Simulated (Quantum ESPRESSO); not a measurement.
# NaI (Fm-3m): a volume series of phonon spectra, part 2 of 9

Wanted: mode Grüneisen parameters of NaI and a free-energy fit over volumes.

Measurements to reproduce:
- volume expansion coefficient 135 1e-6/K near room temperature (given in “Descriptors for thermal expansion in solids”, 2017, arXiv:1701.03966)

Quantum ESPRESSO 7.5; DFT PBE+D3(BJ), scalar-relativistic, plane waves, GBRV ultrasoft pseudopotentials.

So far. Step 2 (A first coarse run): The start is under -0.85 GPa at this level and looks like an insulator or semiconductor on this mesh.

### 3. Finding the static equilibrium

The vibrations must be taken about the equilibrium of this functional, not about the starting cell, so the structure is relaxed.

The input, relax.in:

```
&control
   calculation = 'vc-relax'
   prefix = 'x'
   outdir = './tmp'
   pseudo_dir = './pseudo'
   tprnfor = .true.
   tstress = .true.
   forc_conv_thr = 2.0d-05
   etot_conv_thr = 1.0d-07
   nstep = 40
/
&system
   ibrav = 0
   nat = 2
   ntyp = 2
   ecutwfc = 45.0
   ecutrho = 270.0
   occupations = 'fixed'
   nbnd = 10
   vdw_corr = 'grimme-d3'
   dftd3_version = 4
   dftd3_threebody = .false.
/
&electrons
   conv_thr = 1.0d-11
   mixing_beta = 0.7
   electron_maxstep = 100
/
&ions
/
&cell
   press_conv_thr = 0.1
/
ATOMIC_SPECIES
 Na     22.9898  Na.upf
 I     126.9045  I.upf
CELL_PARAMETERS angstrom
     0.000000000    3.236400000    3.236400000
     3.236400000    0.000000000    3.236400000
     3.236400000    3.236400000    0.000000000
ATOMIC_POSITIONS crystal
 Na     0.000000000   0.000000000   0.000000000
 I      0.500000000   0.500000000   0.500000000
K_POINTS automatic
 6 6 6 0 0 0
```

Command:

```console
$ OMP_NUM_THREADS=1 mpirun -n 8 pw.x -nk 8 -in relax.in > relax.out
```

The log of the run:

```text
[banner, memory and clock lines left out]
Program PWSCF v.7.5

     Message from routine setup:
     using ibrav=0 with symmetry is DISCOURAGED, use correct ibrav instead

     G-vector sticks info

     bravais-lattice index     =            0
     lattice parameter (alat)  =       8.6492  a.u.
     unit-cell volume          =     457.5233 (a.u.)^3
     number of atoms/cell      =            2
     number of atomic types    =            2
     number of electrons       =        16.00
     number of Kohn-Sham states=           10
     kinetic-energy cutoff     =      45.0000  Ry
     charge density cutoff     =     270.0000  Ry
     scf convergence threshold =      1.0E-11
     mixing beta               =       0.7000
     number of iterations used =            8  plain     mixing
     energy convergence thresh.=      1.0E-07
     force convergence thresh. =      2.0E-05
     press convergence thresh. =      1.0E-01
     Exchange-correlation= SLA  PW   PBE  PBE
                           (   1   4   3   4   0   0   0)
     nstep                     =           40

     celldm(1)=   8.649202  celldm(2)=   0.000000  celldm(3)=   0.000000
     celldm(4)=   0.000000  celldm(5)=   0.000000  celldm(6)=   0.000000

     crystal axes: (cart. coord. in units of alat)
               a(1) = (   0.000000   0.707107   0.707107 )
               a(2) = (   0.707107   0.000000   0.707107 )
               a(3) = (   0.707107   0.707107   0.000000 )

     reciprocal axes: (cart. coord. in units 2 pi/alat)
               b(1) = ( -0.707107  0.707107  0.707107 )
               b(2) = (  0.707107 -0.707107  0.707107 )
               b(3) = (  0.707107  0.707107 -0.707107 )

     PseudoPot. # 1 for Na read from file:
     ./pseudo/Na.upf
     Pseudo is Ultrasoft, Zval =  9.0
     Using radial grid of  819 points,  5 beta functions with:
                l(1) =   0
                l(2) =   0
                l(3) =   1
                l(4) =   1
                l(5) =   2
     Q(r) pseudized with  8 coefficients,  rinner =    1.250   1.250   1.250
                                                       1.250   1.250

     PseudoPot. # 2 for I  read from file:
     ./pseudo/I.upf
     Pseudo is Ultrasoft + core correction, Zval =  7.0
     Using radial grid of  893 points,  6 beta functions with:
                l(1) =   0
                l(2) =   0
                l(3) =   1
                l(4) =   1
                l(5) =   2
                l(6) =   2
     Q(r) pseudized with  8 coefficients,  rinner =    1.500   1.500   1.500
                                                       1.500   1.500

     atomic species   valence    mass     pseudopotential
     Na                9.00    22.98980     Na( 1.00)
     I                 7.00   126.90450     I ( 1.00)

     48 Sym. Ops., with inversion, found

   Cartesian axes

     site n.     atom                  positions (alat units)
         1        Na     tau(   1) = (   0.0000000   0.0000000   0.0000000  )
         2        I      tau(   2) = (   0.7071068   0.7071068   0.7071068  )

     DFT-D3 Dispersion Correction (no 3-body):
       Reference C6 values for interpolation:

         atom   Coordination number   C6
         Na         0.000          3216.06
         Na         0.968           372.21
         I          0.000           703.93
         I          0.997           717.00

       Values used:

         atom   Coordination number  R0_AB[au]  C6      C8
         Na         5.893            3.504    372.21  48432.19
         I          5.581            3.532    717.00  65856.01

         Molecular C6 ( Ry / a.u.^6 ) =      2028.72

     number of k points=    16
                       cart. coord. in units 2pi/alat
        k(    1) = (   0.0000000   0.0000000   0.0000000), wk =   0.0092593
        k(    2) = (   0.1178511   0.1178511  -0.1178511), wk =   0.0740741
        k(    3) = (   0.2357023   0.2357023  -0.2357023), wk =   0.0740741
        k(    4) = (  -0.3535534  -0.3535534   0.3535534), wk =   0.0370370
        k(    5) = (   0.2357023   0.0000000  -0.0000000), wk =   0.0555556
        k(    6) = (   0.3535534   0.1178511  -0.1178511), wk =   0.2222222
        k(    7) = (  -0.2357023  -0.4714045   0.4714045), wk =   0.2222222
        k(    8) = (  -0.1178511  -0.3535534   0.3535534), wk =   0.2222222
        k(    9) = (   0.0000000  -0.2357023   0.2357023), wk =   0.1111111
        k(   10) = (   0.4714045   0.0000000  -0.0000000), wk =   0.0555556
        k(   11) = (  -0.1178511  -0.5892557   0.5892557), wk =   0.2222222
        k(   12) = (  -0.0000000  -0.4714045   0.4714045), wk =   0.1111111
        k(   13) = (  -0.7071068   0.0000000   0.0000000), wk =   0.0277778
        k(   14) = (  -0.2357023  -0.4714045   0.7071068), wk =   0.2222222
        k(   15) = (  -0.1178511  -0.3535534   0.5892557), wk =   0.2222222
        k(   16) = (  -0.7071068   0.2357023   0.0000000), wk =   0.1111111

     Dense  grid:    34327 G-vectors     FFT dimensions: (  45,  45,  45)

     Smooth grid:    18643 G-vectors     FFT dimensions: (  40,  40,  40)

     Check: negative core charge=   -0.000002

     Initial potential from superposition of free atoms

     starting charge      15.9936, renormalised to      16.0000
     Starting wfcs are    9 randomized atomic wfcs +    1 random wfcs

     per-process dynamical memory:    36.5 Mb

     Self-consistent Calculation

     iteration #  1     ecut=    45.00 Ry     beta= 0.70
     Davidson diagonalization with overlap
     ethr =  1.00E-02,  avg # of iterations =  5.1

     Threshold (ethr) on eigenvalues was too large:
     Diagonalizing with lowered threshold

     Davidson diagonalization with overlap
     ethr =  1.32E-04,  avg # of iterations =  4.3

     total energy              =    -161.21660790 Ry
     estimated scf accuracy    <       0.01978669 Ry

     iteration #  2     ecut=    45.00 Ry     beta= 0.70
     Davidson diagonalization with overlap
     ethr =  1.24E-04,  avg # of iterations =  2.4

     total energy              =    -161.22116604 Ry
     estimated scf accuracy    <       0.00194835 Ry

     iteration #  3     ecut=    45.00 Ry     beta= 0.70
     Davidson diagonalization with overlap
     ethr =  1.22E-05,  avg # of iterations =  3.3

     total energy              =    -161.22154826 Ry
     estimated scf accuracy    <       0.00008979 Ry

     iteration #  4     ecut=    45.00 Ry     beta= 0.70
     Davidson diagonalization with overlap
     ethr =  5.61E-07,  avg # of iterations =  4.7

     total energy              =    -161.22156703 Ry
     estimated scf accuracy    <       0.00000823 Ry

[...]
PseudoPot. # 2 for I  read from file:
     ./pseudo/I.upf
     Pseudo is Ultrasoft + core correction, Zval =  7.0
     Using radial grid of  893 points,  6 beta functions with:
                l(1) =   0
                l(2) =   0
                l(3) =   1
                l(4) =   1
                l(5) =   2
                l(6) =   2
     Q(r) pseudized with  8 coefficients,  rinner =    1.500   1.500   1.500
[...]
atomic species   valence    mass     pseudopotential
     Na                9.00    22.98980     Na( 1.00)
     I                 7.00   126.90450     I ( 1.00)

     48 Sym. Ops., with inversion, found

   Cartesian axes

     site n.     atom                  positions (alat units)
         1        Na     tau(   1) = (  -0.0000000  -0.0000000   0.0000000  )
         2        I      tau(   2) = (   0.6953419   0.6953419   0.6953419  )

     DFT-D3 Dispersion Correction (no 3-body):
       Reference C6 values for interpolation:

         atom   Coordination number   C6
         Na         0.000          3216.06
         Na         0.968           372.21
         I          0.000           703.93
         I          0.997           717.00

       Values used:

         atom   Coordination number  R0_AB[au]  C6      C8
         Na         6.221            3.504    372.21  48432.19
         I          5.835            3.532    717.00  65856.01

         Molecular C6 ( Ry / a.u.^6 ) =      2028.72

     number of k points=    16
                       cart. coord. in units 2pi/alat
[...]
k(    9) = (   0.0000000  -0.2396903   0.2396903), wk =   0.1111111
        k(   10) = (   0.4793805   0.0000000  -0.0000000), wk =   0.0555556
        k(   11) = (  -0.1198451  -0.5992256   0.5992256), wk =   0.2222222
        k(   12) = (  -0.0000000  -0.4793805   0.4793805), wk =   0.1111111
        k(   13) = (  -0.7190708   0.0000000  -0.0000000), wk =   0.0277778
        k(   14) = (  -0.2396903  -0.4793805   0.7190708), wk =   0.2222222
        k(   15) = (  -0.1198451  -0.3595354   0.5992256), wk =   0.2222222
        k(   16) = (  -0.7190708   0.2396903   0.0000000), wk =   0.1111111

     Dense  grid:    32647 G-vectors     FFT dimensions: (  45,  45,  45)

     Smooth grid:    17837 G-vectors     FFT dimensions: (  40,  40,  40)

     Check: negative core charge=   -0.000002

     Initial potential from superposition of free atoms

     starting charge      15.9936, renormalised to      16.0000
     Starting wfcs are    9 randomized atomic wfcs +    1 random wfcs

     per-process dynamical memory:    45.0 Mb

     Self-consistent Calculation

[...]
total energy              =    -161.22191873 Ry
[...]
iteration #  3     ecut=    45.00 Ry     beta= 0.70
     Davidson diagonalization with overlap
     ethr =  9.17E-06,  avg # of iterations =  2.0

     total energy              =    -161.22220447 Ry
     estimated scf accuracy    <       0.00007598 Ry

     iteration #  4     ecut=    45.00 Ry     beta= 0.70
     Davidson diagonalization with overlap
     ethr =  4.75E-07,  avg # of iterations =  2.6

     total energy              =    -161.22221588 Ry
     estimated scf accuracy    <       0.00000320 Ry

     iteration #  5     ecut=    45.00 Ry     beta= 0.70
     Davidson diagonalization with overlap
     ethr =  2.00E-08,  avg # of iterations =  2.0

     total energy              =    -161.22221674 Ry
     estimated scf accuracy    <       0.00000033 Ry

     iteration #  6     ecut=    45.00 Ry     beta= 0.70
     Davidson diagonalization with overlap
     ethr =  2.08E-09,  avg # of iterations =  2.2

     total energy              =    -161.22221689 Ry
     estimated scf accuracy    <       0.00000007 Ry

     iteration #  7     ecut=    45.00 Ry     beta= 0.70
     Davidson diagonalization with overlap
     ethr =  4.09E-10,  avg # of iterations =  2.5

     total energy              =    -161.22221690 Ry
     estimated scf accuracy    <          1.9E-10 Ry

     iteration #  8     ecut=    45.00 Ry     beta= 0.70
     Davidson diagonalization with overlap
     ethr =  1.16E-12,  avg # of iterations =  8.1

     total energy              =    -161.22221691 Ry
     estimated scf accuracy    <          1.5E-11 Ry

     iteration #  9     ecut=    45.00 Ry     beta= 0.70
     Davidson diagonalization with overlap
     ethr =  1.00E-13,  avg # of iterations =  3.0

     total energy              =    -161.22221691 Ry
     estimated scf accuracy    <          6.8E-13 Ry

     iteration # 10     ecut=    45.00 Ry     beta= 0.70
     Davidson diagonalization with overlap
     ethr =  1.00E-13,  avg # of iterations =  1.0

     End of self-consistent calculation

          k = 0.0000 0.0000 0.0000 (  2229 PWs)   bands (ev):

[...]
k = 0.1198 0.1198-0.1198 (  2202 PWs)   bands (ev):

[...]
k = 0.2397 0.2397-0.2397 (  2205 PWs)   bands (ev):

[...]
k =-0.3595-0.3595 0.3595 (  2252 PWs)   bands (ev):

[...]
k = 0.2397 0.0000-0.0000 (  2205 PWs)   bands (ev):

[...]
k = 0.3595 0.1198-0.1198 (  2205 PWs)   bands (ev):

[...]
k =-0.2397-0.4794 0.4794 (  2219 PWs)   bands (ev):

[...]
k =-0.1198-0.3595 0.3595 (  2218 PWs)   bands (ev):

[...]
k = 0.0000-0.2397 0.2397 (  2215 PWs)   bands (ev):

   -48.3309 -20.2524 -20.2503 -20.2492  -8.8073   0.7747   1.6223   2.0150
     7.7007   9.2932

          k = 0.4794 0.0000-0.0000 (  2233 PWs)   bands (ev):

   -48.3309 -20.2532 -20.2508 -20.2508  -8.6709   0.4084   1.5093   1.5093
     7.2833   7.9848

          k =-0.1198-0.5992 0.5992 (  2222 PWs)   bands (ev):

   -48.3308 -20.2539 -20.2516 -20.2508  -8.5797   0.2167   1.0876   1.4452
     7.2308   8.2970

          k =-0.0000-0.4794 0.4794 (  2231 PWs)   bands (ev):

   -48.3308 -20.2535 -20.2528 -20.2502  -8.5715   0.4403   0.5642   1.5917
     7.7457   9.4259

          k =-0.7191 0.0000-0.0000 (  2200 PWs)   bands (ev):

   -48.3308 -20.2543 -20.2513 -20.2513  -8.5567   0.0747   1.3323   1.3323
     6.6784   7.6118

          k =-0.2397-0.4794 0.7191 (  2231 PWs)   bands (ev):

   -48.3309 -20.2538 -20.2514 -20.2502  -8.6327   0.3197   1.1417   1.5847
     8.1931   8.8923

          k =-0.1198-0.3595 0.5992 (  2220 PWs)   bands (ev):

   -48.3308 -20.2540 -20.2520 -20.2506  -8.5715   0.2755   0.8621   1.4345
     8.2655   8.8655

          k =-0.7191 0.2397 0.0000 (  2208 PWs)   bands (ev):

   -48.3308 -20.2535 -20.2520 -20.2514  -8.5489   0.3249   0.9359   1.1737
     7.5922   8.6375

     highest occupied, lowest unoccupied level (ev):     2.1468    5.9266

!    total energy              =    -161.22221691 Ry
     estimated scf accuracy    <          6.7E-14 Ry

     The total energy is the sum of the following terms:
     one-electron contribution =     -83.80567208 Ry
     hartree contribution      =      46.43851681 Ry
     xc contribution           =     -62.84810348 Ry
     ewald contribution        =     -60.96772680 Ry
     DFT-D3 Dispersion         =      -0.03923136 Ry

     convergence has been achieved in  10 iterations

     Forces acting on atoms (cartesian axes, Ry/au):

     atom    1 type  1   force =     0.00000000    0.00000000    0.00000000
     atom    2 type  2   force =     0.00000000    0.00000000    0.00000000

     Total force =     0.000000     Total SCF correction =     0.000000

     Computing stress (Cartesian axis) and pressure

          total   stress  (Ry/bohr**3)                   (kbar)     P=       -0.02
  -0.00000013   0.00000000   0.00000000           -0.02        0.00        0.00
   0.00000000  -0.00000013   0.00000000            0.00       -0.02        0.00
   0.00000000   0.00000000  -0.00000013            0.00        0.00       -0.02

     XML data file, charge density, pseudopotentials, collected wavefunctions
```

Elapsed: 16 s, on 8 MPI ranks of Arm Neoverse V1, shared host; 2.1 min of CPU time.

Relaxation path:

| step | energy less that of the first step (eV) | largest force (eV/Å) | volume (Å³) |
| --- | --- | --- | --- |
| 1 | 0.0000 | 0.0000 | 67.80 |
| 2 | -0.0015 | 0.0000 | 67.51 |
| 3 | -0.0035 | 0.0000 | 67.07 |
| 4 | -0.0060 | 0.0000 | 66.42 |
| 5 | -0.0084 | 0.0000 | 65.45 |
| 6 | -0.0092 | 0.0000 | 64.41 |
| 7 | -0.0092 | 0.0000 | 64.47 |
| 8 | -0.0092 | 0.0000 | 64.47 |
| 9 | -0.0088 | 0.0000 | 64.47 |

| conventional cell, symmetrised | before | after | change |
| --- | --- | --- | --- |
| a (Å) | 6.473 | 6.365 | -1.7 % |
| b (Å) | 6.473 | 6.365 | -1.7 % |
| c (Å) | 6.473 | 6.365 | -1.7 % |
| volume (Å³/atom) | 33.90 | 32.23 | -4.9 % |

Final coordinates:

```
CELL_PARAMETERS angstrom
0.00000 3.18255 3.18255
3.18255 0.00000 3.18255
3.18255 3.18255 0.00000
ATOMIC_POSITIONS crystal
Na 0.00000 0.00000 0.00000
I 0.50000 0.50000 0.50000
```

This step gave:

```yaml
volume_per_atom: 32.23 Å³
pressure: -0.002 GPa
gap_on_the_k_mesh: 3.780 eV
```

After the last step pw.x solved the final cell once more on a basis chosen for it, which moves the energy without moving the atoms.

(Continued in part 3 of 9.)

[Logs are printed without paths, hosts, clocks, repeated set-up lines and the standing remarks that a program may print on its own settings, such as how far it seeks lower states.]

[Hosts, paths, dates, database ids (printed as entryN), source tags and the programs' standing remarks are cut or masked in the printed files.]

[A step with changed settings may run another functional than the one named; its input shows which.]

[Pressures of single members of a volume series are the stress at the run's cutoff; with an incomplete basis they can lie off −dE/dV of the same runs, and they are not shown converged.]
